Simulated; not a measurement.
## Glassy Na2Si4O9 (165 atoms): from LDA to hybrid functionals

Wanted: a ladder of functionals for glassy Na2Si4O9 (165 atoms) at one geometry.

Main program and level: unnamed code; Kohn-Sham DFT, PBE, PAW (set soft_2), plane waves.

Measured values to set the calculation against. Na-O nearest neighbour distance in sodium silicate glasses from Zotov and Keppler (1998), who studied sodium tetrasilicate glass by neutron diffraction (as quoted in “Computer modeling of natural silicate melts: what can we learn from ab   initio simulations”, 2009, arxiv:0907.2530): nearest Na–O distance 2.425 Å. Si-Na distance estimated from earlier sodium K-edge XAFS experiments (refs. 26, 27), quoted for comparison with the simulated glass (as quoted in “Structural and electronic properties of the sodium tetrasilicate glass   Na2Si4O9 from classical and ab initio molecular-dynamics   simulations”, 2001, arxiv:cond-mat/0109263): nearest Si–Na distance 3.8 Å; nearest Na–Na distance 3.2 Å.

## Step 1: Starting point

The cell holds 165 atoms: 22 Na, 99 O and 44 Si. Its edges and angles: a = 13.239 Å, b = 13.239 Å, c = 13.239 Å, α = 90.0°, β = 90.0°, γ = 90.0°. 165 atoms (22 Na, 99 O, 44 Si) placed at random at 2.38 g/cm³, melted at 4500 K for 20 ps at fixed volume with the Morse and Coulomb pair potential with partial charges (Pedone, Malavasi, Menziani, Cormack and Segre, J. Phys. Chem. B 110, 11780 (2006)). Quenched from 4500 K to 300 K at 20 K/ps and fixed volume, held 5 ps. The starting density is a measured one.

Before any run, some limits are plain. The quench rate of 20 K/ps is many orders above laboratory rates, so the cell is likely richer in defects and strain than a real sample. The starting topology of bonds comes from the classical model, and needn't be the one that DFT or experiment would give. The Brillouin zone is sampled at Γ only, in a cell whose shortest periodic width is 13 Å.

## Step 2: Plane-wave single point

The first run fixes the reference, at a cutoff of 420 eV.

The input, input.yaml:

```yaml
crystal:
  lattice:
    - [13.2385, 0.0, 0.0]
    - [0.0, 13.2385, 0.0]
    - [0.0, 0.0, 13.2385]
  atoms:
    - { symbol: Na, position: [0.63934, 0.03547, 0.7466] }
    - { symbol: Na, position: [0.99476, 0.96454, 0.00936] }
    - { symbol: Na, position: [0.63012, 0.87864, 0.59198] }
    - { symbol: Na, position: [0.20758, 0.13998, 0.10361] }
    - { symbol: Na, position: [0.38945, 0.7002, 0.0511] }
    - { symbol: Na, position: [0.9115, 0.57056, 0.31595] }
    - { symbol: Na, position: [0.97449, 0.13575, 0.9533] }
    - { symbol: Na, position: [0.83191, 0.93119, 0.63805] }
    - { symbol: Na, position: [0.18223, 0.05975, 0.57903] }
    - { symbol: Na, position: [0.03343, 0.3297, 0.00646] }
    - { symbol: Na, position: [0.76345, 0.23942, 0.93125] }
    - { symbol: Na, position: [0.0145, 0.97966, 0.45849] }
    - { symbol: Na, position: [0.85144, 0.6312, 0.56788] }
    - { symbol: Na, position: [0.50249, 0.7753, 0.83243] }
    - { symbol: Na, position: [0.44977, 0.02702, 0.14379] }
    - { symbol: Na, position: [0.83885, 0.89144, 0.89112] }
    - { symbol: Na, position: [0.17414, 0.96722, 0.25486] }
    - { symbol: Na, position: [0.85651, 0.41274, 0.08362] }
    - { symbol: Na, position: [0.1745, 0.06948, 0.89711] }
    - { symbol: Na, position: [0.90244, 0.11834, 0.72606] }
    - { symbol: Na, position: [0.47093, 0.95264, 0.93069] }
    - { symbol: Na, position: [0.17071, 0.62024, 0.89526] }
    - { symbol: O, position: [0.16762, 0.68404, 0.24514] }
    - { symbol: O, position: [0.49827, 0.97559, 0.66161] }
    - { symbol: O, position: [0.89877, 0.21138, 0.29708] }
    - { symbol: O, position: [0.80331, 0.9492, 0.17165] }
    - { symbol: O, position: [0.83664, 0.02356, 0.99498] }
    - { symbol: O, position: [0.20512, 0.74532, 0.76959] }
    - { symbol: O, position: [0.99642, 0.44179, 0.78327] }
    - { symbol: O, position: [0.65092, 0.69494, 0.68161] }
    - { symbol: O, position: [0.01991, 0.49112, 0.97201] }
    - { symbol: O, position: [0.36122, 0.62921, 0.90699] }
    [... 127 atom lines left out ...]
    - { symbol: Si, position: [0.69767, 0.15144, 0.56377] }
    - { symbol: Si, position: [0.38497, 0.97263, 0.68817] }
    - { symbol: Si, position: [0.82504, 0.36036, 0.53979] }
    - { symbol: Si, position: [0.15985, 0.23436, 0.38948] }
    - { symbol: Si, position: [0.27893, 0.29373, 0.93826] }
    - { symbol: Si, position: [0.52977, 0.28431, 0.62904] }
kpoints:
  mp_grid: { grid: [1, 1, 1] }
hamiltonian:
  xc: pbe
scf:
  occupations: { method: fermi_dirac, width: 0.025 }
output:
  forces: true
  stress: true
  populations: true
  dos:
    method: { smearing: { sigma: 0.08 } }
    de: 0.1
    projected: { site_lists: { Na: [Na], O: [O], Si: [Si] } }
  eigenvalues: true
  write_density: true
  write_potential: true
  volumetric_format: npy
```

The run is started by

```console
dft run input.yaml --threads 6 --pin off --max-ram 102400MiB --backend cuda --events-out ev --progress --plain --runs-dir out
```

Numbers of over 12 decimals in the logs are rounded to 6 here.

The program printed:

```text
Engine: dft, x86_64-unknown-linux-gnu
Pseudopotentials: kind: paw
Pseudopotential: Na, paw, valence charge 9, recommended cutoff 420 eV (normal), Na.paw
Pseudopotential: O, paw, valence charge 6, recommended cutoff 420 eV (normal), O.paw
Pseudopotential: Si, paw, valence charge 4, recommended cutoff 420 eV (normal), Si.paw
Functional definition: PBE
  parameter kappa = 0.804
  parameter beta = 0.066725
  exchange = pbe_x(kappa = kappa, mu = beta*pi^2/3)
  correlation = pbe_c(beta = beta)
device memory: the entry about to start is reckoned to put 6.4 GiB on a device that reports 58.7 GiB free
GPU FFT provider: cuFFT
GPU libraries: cuBLAS 13.8.2, cuFFT 12.4.0, cuSOLVER 12.3.4
Crystal: 165 atoms, lattice volume = 2320.151 Å³
Basis set: ecut = 420 eV, 45385 PW (Γ), exchange–correlation on 180×180×180 points (8 copies of the dense FFT grid, shifted against one another)
Bands: 649, of which v1, the nominal top of the filled ones, is band 484 counted from 1 (483 counted from 0)
Symmetry: 1 space group operations
Space group: P1 (ITA 1), of the structure as read, at distance tolerance 1.3e-4 Å
k-points: 1
Non-local potential: Na, projectors of the file, l = 0: 3, l = 1: 2, l = 2: 1
Non-local potential: O, projectors of the file, l = 0: 2, l = 1: 2, l = 2: 1
Non-local potential: Si, projectors of the file, l = 0: 2, l = 1: 2, l = 2: 2
PAW form: soft (Blöchl's): semilocal exchange-correlation on the pseudo side does not see the compensation charge
PAW one-centre angular grid: Na, 110 points (default); XC on 64 Gauss nodes
PAW one-centre angular grid: O, 110 points (default); XC on 64 Gauss nodes
PAW one-centre angular grid: Si, 110 points (default); XC on 64 Gauss nodes
Initial density: superposition of atomic densities (neutral atoms: chi_scale 0, normalization atom), corrected by the library's trained network
Initial wavefunctions: pseudopotential atomic-orbital guess
GPU buffer pool allocated for 729000 grid points (all kernels)
GPU transforms: local potential and band sums: pruned to the plane-wave sphere, on 90×90×90
Functional: x = pbe(κ = 0.804, μ = 0.219515), c = pbe(β = 0.066725)
SCF iter   1: F=—  HF=-117013.743698 eV  |F-HF|=—  |Δ(HF+E_count)|=         —  Δρ=2.12e-3  dr2=1.71e-1  ethr=1.77e-3  ⟨swp⟩=5.0  Hψ=2794  notcnv=0  defer=151
preconditioner: auto → Resta (q_TF=auto, 2.358 Å⁻¹)  ε∞=2.7  [insulator: Δε(μ)=2.872 eV  Ē_g=17.948 eV  σ=0.025 eV  W_gap=1.00  n_scr=484 (ndim 8)  ℏωp=23.4 eV  f_vac=0.188  D(μ)=0.00/eV (n_scr^D=0)  ε∞_Penn≈2.7]
SCF iter   2: F=—  HF=-117013.721316 eV  |F-HF|=—  |Δ(HF+E_count)|=   2.24e-2  Δρ=1.12e-3  dr2=4.07e-2  ethr=1.77e-5  ⟨swp⟩=2.0  Hψ=1181  notcnv=0  defer=160
SCF iter   3: F=—  HF=-117013.723608 eV  |F-HF|=—  |Δ(HF+E_count)|=   2.29e-3  Δρ=5.48e-4  dr2=1.17e-2  ethr=4.20e-6  ⟨swp⟩=2.0  Hψ=807  notcnv=0  defer=160
SCF iter   4: F=—  HF=-117013.724618 eV  |F-HF|=—  |Δ(HF+E_count)|=   1.01e-3  Δρ=1.94e-4  dr2=1.06e-3  ethr=1.21e-6  ⟨swp⟩=2.0  Hψ=927  notcnv=0  defer=160
SCF iter   5: F=—  HF=-117013.719952 eV  |F-HF|=—  |Δ(HF+E_count)|=   4.67e-3  Δρ=1.16e-4  dr2=2.79e-4  ethr=1.10e-7  ⟨swp⟩=2.0  Hψ=931  notcnv=0  defer=160
SCF iter   6: F=—  HF=-117013.719952 eV  |F-HF|=—  |Δ(HF+E_count)|=   1.68e-7  Δρ=2.84e-5  dr2=1.70e-5  ethr=2.88e-8  ⟨swp⟩=2.0  Hψ=883  notcnv=0  defer=160
SCF iter   7: F=—  HF=-117013.723075 eV  |F-HF|=—  |Δ(HF+E_count)|=   3.12e-3  Δρ=1.69e-5  dr2=5.42e-6  ethr=1.76e-9  ⟨swp⟩=2.0  Hψ=1133  notcnv=0  defer=160
SCF iter   8: F=—  HF=-117013.723076 eV  |F-HF|=—  |Δ(HF+E_count)|=   1.23e-6  Δρ=5.33e-6  dr2=5.19e-7  ethr=5.60e-10  ⟨swp⟩=2.0  Hψ=812  notcnv=0  defer=160
SCF iter   9: F=—  HF=-117013.723076 eV  |F-HF|=—  |Δ(HF+E_count)|=   3.92e-7  Δρ=2.27e-6  dr2=1.05e-7  ethr=1.03e-11  ⟨swp⟩=24.0  Hψ=8489  notcnv=0
SCF iter  10: F=-117013.723076 eV  HF=-117013.723076 eV  |F-HF|=1.72e-9  |Δ(HF+E_count)|=   4.43e-8  Δρ=9.44e-7  dr2=1.84e-8  ethr=1.03e-11  ⟨swp⟩=11.0  Hψ=4995  notcnv=0
SCF 1 converged in 10 iterations: F = -117013.723076 eV  dr2 = 1.84e-8
  greatest PAW one-centre occupation: 0.999 electrons in one spin orbital (limit 2), on the Na atom at site 5 (counted from 0), in its partial waves of l = 0
WARN: The input density's exchange-correlation potential varies sharply where the density is thin. Do not read a vacuum level from v_tot or v_xc, or from such a field of the output density. On a cell that repeats whose density bears no net charge and no dipole along the vacuum's axis use v_es (v_loc + v_h of the components); [...]
SCF converged after 10 iterations
Free energy (F): -117013.723076 eV
Harris-Foulkes:  -117013.723076 eV  (|F-HF|=1.72e-9)
Internal energy: -117013.723076 eV  (E = F + TS)
E sigma→0 (E₀):  -117013.723076 eV
Fermi energy:    5.141513 eV
--- Per-component energies (eV) ---
  E_band       = -8144.812926
  E_kinetic    = 22365.419891
  E_local      = -83446.575200  (includes V_loc(G=0)·N_el)
  E_nonlocal   = 8369.540577
  E_hartree    = 30913.349999
  E_xc         = -10694.536856
  E_vxc        = -12618.092250  (∫ρ·V_xc dr)
  E_paw        = -44107.685225  (= ΣΔE_a)
  E_vpaw       = -4642.060323  (= ΣTr[D̂ρ^β])
  E_aug_tail   = 0.253710  (compensation charges beyond the density's cutoff)
  E_ewald      = -40413.489974
  E_smearing   = -0.000000  (= −TS)
  E_closure    = 0.000000  (closes the sum)
  Σ components = -117013.723076   (vs F -117013.723076, Δ=0.00e0)
--- Forces (eV/Å), atoms counted from 1 ---
  atom   1  Na    -0.66391324     0.17294601     0.27786477
  atom   2  Na     0.43874401    -1.37454839     0.48685708
  atom   3  Na    -0.20837160    -0.07945449    -0.51247879
  atom   4  Na     0.25337930    -0.15343372     0.59952873
  atom   5  Na     0.39627446     0.13835059    -0.18634509
  atom   6  Na    -0.86810086     0.50689907     0.03850544
  atom   7  Na    -0.37753080     0.34873228    -0.16383529
  atom   8  Na     0.58639692    -0.49328001    -0.28234002
  atom   9  Na     0.15867735    -0.44245202    -0.07868227
  atom  10  Na     1.05194642    -0.15335223    -0.00033939
  atom  11  Na    -0.40818853    -0.04864973     0.18179795
  atom  12  Na    -0.01243026    -0.48824314    -0.10640116
  atom  13  Na    -0.26004433     0.32054356    -0.78779784
  atom  14  Na    -0.31861928    -0.30948746    -0.20126162
[...]
atom 164  Si     2.36566698    -0.96198834     0.69170607
  atom 165  Si     2.66126542     3.33785982     1.06419529
  max |Σ_I F_I| component: 2.15e-5 eV/Å
--- Stress (GPa, compression-positive) ---
        4.437723       0.248289       0.220983
        0.248290       5.561893       1.147070
        0.220983       1.147069       5.750411
  P = ⅓ Tr σ = 5.2500 GPa (52.500 kbar)
--- Band table (eV) ---
  k-point 0: bands = ["-48.3075", "-48.1144", "-47.9834", "-47.7636", [... 633 levels ...], "13.4049", "13.4347", "13.4588", "13.4949", "13.5190", "13.5233", "13.5537", "13.5942", "13.6017", "13.6149", "13.6406", "13.6764"]
--- Löwdin populations: 165 sites ---
  site symbol       q [e]
     0     Na      8.2035
     1     Na      8.2105
     2     Na      8.1902
[...]
164     Si      2.2050
  spilling = 0.010946 (of n_electrons = 968.000000)
```

Elapsed: 7.3 s, on 1 × NVIDIA H100 80GB HBM3 with 6 threads of AMD EPYC 7R13 (Zen 3), shared host; peak memory 1.3 GiB; 11 s of CPU time.

That memory is the host's; the program planned up to 6.4 GiB on the GPU.

The program notes that the exchange-correlation potential is rough where the density is thin.

The run gave:

```yaml
free_energy: -117013.7231 eV
free_energy_per_atom: -709.1741 eV/atom
scf_cycles: 10
pressure: 5.25 GPa
r_m_s_force_component: 1.349 eV/Å
longest_force: 5.32 eV/Å
fermi_energy: 5.142 eV
spacing_of_highest_filled_and_lowest_empty_level: 2.552 eV
spilling_of_the_projection: 0.01095
```

The r.m.s. force component of 1.3 eV/Å and the pressure of 5.3 GPa set the scale for the differences below.

## Step 3: Functional HSE06

HSE06 mixes in a quarter of exact exchange at short range, which counters self-interaction, at a higher cost.

This step: Kohn-Sham DFT, HSE06, PAW (set soft_2), plane waves.

input.yaml, as its differences from that of step 2:

```diff
@@ -10,3 +10,3 @@
 hamiltonian:
-  xc: pbe
+  xc: hse06
 scf:
@@ -22,4 +22 @@
   eigenvalues: true
-  write_density: true
-  write_potential: true
-  volumetric_format: npy
```

The program printed:

```text
Warning: output.stress: scf.convergence.dr2_threshold = 1e-7 eV (the SCF's general default) is looser than the 1.6e-9 eV advised for a printed stress (1e-10 eV for each atom of the cell: 165, of which 16 are counted). What an SCF threshold leaves in a stress goes as its square root, and in the free energy as the threshold itself, and one threshold admits the most on a small cell: [...]
Warning: output.stress: scf.exx.energy_threshold = 1e-6 eV is looser than the 1.6e-7 eV advised for a stress under a hybrid functional (1e-8 eV for each atom of the cell: 165, of which 16 are counted). Every SCF of the exchange loop can meet its threshold on dr2 while the loop round them stops early: [...]
[...]
GPU FFT provider: cuFFT
GPU libraries: cuBLAS 13.8.2, cuFFT 12.4.0, cuSOLVER 12.3.4
Crystal: 165 atoms, lattice volume = 2320.151 Å³
Basis set: ecut = 420 eV, 45385 PW (Γ), exchange–correlation on 180×180×180 points (8 copies of the dense FFT grid, shifted against one another)
Bands: 649, of which v1, the nominal top of the filled ones, is band 484 counted from 1 (483 counted from 0)
Symmetry: 1 space group operations
[...]
k-points: 1
[...]
GPU buffer pool allocated for 729000 grid points (all kernels)
[...]
SCF iter   1: F=—  HF=-117013.688099 eV  |F-HF|=—  |Δ(HF+E_count)|=         —  Δρ=2.11e-3  dr2=1.70e-1  ethr=1.77e-3  ⟨swp⟩=17.0  Hψ=4130  notcnv=0  reapply=1
[...]
iter 5 solved again at ethr=9.02e-9 eV; its pass at ethr=1.42e-7 eV (dr2=8.73e-5 eV) is discarded
SCF iter   5: F=-117013.677532 eV  HF=-117013.677449 eV  |F-HF|=8.33e-5  |Δ(HF+E_count)|=   6.38e-4  Δρ=8.63e-5  dr2=8.91e-5  ethr=9.02e-9  ⟨swp⟩=5.0  Hψ=2593  notcnv=0  defer=10
SCF 1 stopped early in 5 iterations: F = -117013.677532 eV  dr2 = 8.91e-5
[...]
GPU FFT provider: cuFFT
GPU libraries: cuBLAS 13.8.2, cuFFT 12.4.0, cuSOLVER 12.3.4
[...]
GPU buffer pool allocated for 729000 grid points (all kernels)
[...]
Exchange kernel: α = 0.2500, screened, ω = 0.2079 Å⁻¹, Wigner–Seitz truncation, v(0) = 1005.8233 eV·Å³, q-mesh 1×1×1, nearest image of the exchange supercell L = 13.24 Å, pair-density grid 64×64×64, without the augmentation charges, whose exchange is taken in its separable form (sized by the pseudopotential files, [...]
Frozen-core exchange: fock
SCF iter   1: F=—  HF=-117030.284639 eV  |F-HF|=—  |Δ(HF+E_count)|=         —  Δρ=6.93e-3  dr2=9.18e-1  ethr=9.20e-8  ⟨swp⟩=20.0  Hψ=4953  notcnv=3  reapply=1
[...]
SCF iter   6: F=—  HF=-117030.209055 eV  |F-HF|=—  |Δ(HF+E_count)|=   5.45e-4  Δρ=1.80e-4  dr2=7.53e-4  ethr=9.20e-8  ⟨swp⟩=5.0  Hψ=1535  notcnv=0
SCF iter   7: F=-117030.208829 eV  HF=-117030.208857 eV  |F-HF|=2.82e-5  |Δ(HF+E_count)|=   1.98e-4  Δρ=3.97e-5  dr2=3.56e-5  ethr=7.12e-8  ⟨swp⟩=4.0  Hψ=1228  notcnv=0
SCF 2 stopped early in 7 iterations: F = -117030.208829 eV  dr2 = 3.56e-5
  Residual-converged pass: ⟨swp⟩=4.0  Hψ=1924  notcnv=0  max |occ|·‖R‖ = 5.2e-6 eV (tolerance 6.7e-6 eV)  dr2=3.43e-5  dr2_onsite=1.44e-6  max |Δocc| = 0.0e0
[...]
hybrid outer 1: dexx = +3.060e-1 eV, tail = 3.35e-4 eV
GPU FFT provider: cuFFT
GPU libraries: cuBLAS 13.8.2, cuFFT 12.4.0, cuSOLVER 12.3.4
GPU buffer pool allocated for 729000 grid points (all kernels)
[...]
Frozen-core exchange: fock
SCF iter   1: F=—  HF=-117030.205054 eV  |F-HF|=—  |Δ(HF+E_count)|=         —  Δρ=2.90e-5  dr2=9.33e-6  ethr=1.73e-7  ⟨swp⟩=20.0  Hψ=2719  notcnv=2  reapply=1
[...]
SCF iter   5: F=-117030.205057 eV  HF=-117030.205057 eV  |F-HF|=1.27e-9  |Δ(HF+E_count)|=   1.96e-9  Δρ=3.99e-7  dr2=4.38e-9  ethr=7.77e-12 (applied; sched 1.33e-12)  ⟨swp⟩=5.0  Hψ=1171  notcnv=0  defer=4
SCF 3 converged in 5 iterations: F = -117030.205057 eV  dr2 = 4.38e-9
[...]
hybrid outer 2: dexx = +5.020e-6 eV, tail = 4.51e-8 eV, Δε = 2.23e-3 eV (about 2.75e-5 eV left of the loop's levels), ΔF = 3.72e-3 eV/Å (tail 2.22e-4)
hybrid SCF converged: 2 outer / 12 inner (+5 warm-up), last move |dexx| = 5.02e-6 eV, tail = 4.51e-8 eV
Stability not checked: this state was not tested for a lower state beside it, because the functional holds exact exchange (a hybrid, or Hartree-Fock), whose exchange loop this test does not read (fock_operator; see scf.lower_state_search)
Free energy (F): -117030.205058 eV
Frozen-core exchange: fock
[...]
Internal energy: -117030.205058 eV  (E = F + TS)
E sigma→0 (E₀):  -117030.205058 eV
Fermi energy:    4.759303 eV
[...]
Σ components = -117030.205058   (vs F -117030.205058, Δ=-1.46e-11)
--- Forces (eV/Å), atoms counted from 1 ---
  atom   1  Na    -0.69153784     0.16749647     0.19389667
  atom   2  Na     0.42465814    -1.37087917     0.49336249
  atom   3  Na    -0.21043707    -0.09309749    -0.50296178
  atom   4  Na     0.21260623    -0.18197395     0.57686050
[...]
atom 165  Si     2.80948922     3.34988376     1.15888498
  max |Σ_I F_I| component: 6.60e-4 eV/Å
--- Stress (GPa, compression-positive) ---
        0.244572       0.218546       0.237811
        0.218547       1.401416       1.141790
        0.237811       1.141789       1.586170
  P = ⅓ Tr σ = 1.0774 GPa (10.774 kbar)
--- Band table (eV) ---
[...]
--- Löwdin populations: 165 sites ---
  site symbol       q [e]
     0     Na      8.1823
     1     Na      8.1922
     2     Na      8.1734
[...]
164     Si      2.1419
  spilling = 0.011077 (of n_electrons = 968.000000)
```

Run time: 2 min. Hardware: 1 × NVIDIA H100 80GB HBM3 with 6 threads; peak memory 8.1 GiB.

That memory is the host's; the program planned up to 8.2 GiB on the GPU.

The program notes that the exchange threshold is loose for the stress and the SCF threshold is loose for the stress.

Forces differ from the reference by 169 meV/Å r.m.s., 13 % of their size; the pressure by -4.2 GPa and the gap by +1.6 eV. It took 2 min and 17 cycles; the reference's time can't be set against it, since the two runs asked for unlike analyses.

Read from the output:

* free energy: -117030.2051 eV
* free energy per atom: -709.2740 eV/atom
* SCF cycles: 17
* pressure: 1.077 GPa
* r.m.s. force component: 1.298 eV/Å
* longest force: 5.153 eV/Å
* Fermi energy: 4.759 eV
* gap (highest filled to lowest empty level): 4.11 eV
* spilling of the projection: 0.01108

Length of the force by element:

| element | coordination | atoms | mean length of the force (eV/Å) | spread | least | most |
| --- | --- | --- | --- | --- | --- | --- |
| Na | all | 22 | 0.694 | 0.281 | 0.133 | 1.52 |
| O | all | 99 | 1.80 | 0.980 | 0.233 | 4.68 |
| Si | all | 44 | 2.89 | 0.938 | 1.03 | 5.15 |

Löwdin charges by element (they lack the spilled electrons, 0.065 e an atom on average):

| element | coordination | atoms | mean charge (e) | spread | least | most |
| --- | --- | --- | --- | --- | --- | --- |
| Na | all | 22 | 0.824 | 0.0156 | 0.797 | 0.853 |
| O | all | 99 | -0.877 | 0.0759 | -1.05 | -0.802 |
| Si | all | 44 | 1.80 | 0.0509 | 1.68 | 1.87 |

States in the cell by windows of 1 eV, zero at the Fermi level; the larger projections on atomic orbitals stand beside the total:

| from (eV) | to (eV) | total | O p | Si p |
| --- | --- | --- | --- | --- |
| -18 | -15 | 0.0 | 0.0 | 0.0 |
| -15 | -14 | 4.1 | 2.8 | 0.1 |
| -14 | -13 | 13.4 | 9.2 | 0.7 |
| -13 | -12 | 21.3 | 14.8 | 1.6 |
| -12 | -11 | 24.4 | 17.7 | 2.8 |
| -11 | -10 | 40.5 | 30.8 | 7.0 |
| -10 | -9 | 44.2 | 34.4 | 8.6 |
| -9 | -8 | 22.4 | 18.5 | 2.6 |
| -8 | -7 | 78.9 | 68.4 | 5.6 |
| -7 | -6 | 101.0 | 91.4 | 4.3 |
| -6 | -5 | 95.4 | 88.8 | 2.7 |
| -5 | -4 | 83.6 | 79.4 | 1.6 |
| -4 | -3 | 46.3 | 43.8 | 1.1 |
| -3 | -2 | 18.2 | 17.3 | 0.5 |
| -2 | -1 | 0.3 | 0.3 | 0.0 |
| -1 | 1 | 0.0 | 0.0 | 0.0 |
| 1 | 2 | 0.4 | 0.0 | 0.0 |
| 2 | 3 | 4.5 | 0.3 | 0.2 |
| 3 | 4 | 11.7 | 0.8 | 1.4 |
| 4 | 5 | 21.1 | 1.6 | 4.4 |

The curve was stored every 0.10 eV, coarse against its broadening of 0.08 eV, so these counts are rough.

Between -26 and -18 eV lie 206 more states.

The stored curve holds about 800 of the 968 electrons; the rest, give or take the few that broadening carries across the Fermi level, lie in deeper levels below its range.

The levels nearest the highest filled one (over half full), pooled over k-points and spins:

| level less the highest filled one (eV) | occupation |
| --- | --- |
| -0.648 | 2 |
| -0.504 | 2 |
| -0.336 | 2 |
| -0.234 | 2 |
| -0.205 | 2 |
| 0 | 2 |
| 4.11 | 0 |
| 4.97 | 0 |
| 5.06 | 0 |
| 5.51 | 0 |
| 5.56 | 0 |
| 5.76 | 0 |

(Continued in part 2 of 3.)

[Logs are printed without paths, hosts, clocks, repeated set-up lines and the standing remarks that a program may print on its own settings, such as how far it seeks lower states.]

[Hosts, paths, dates, database ids (printed as entryN), source tags and the programs' standing remarks are cut or masked in the printed files.]
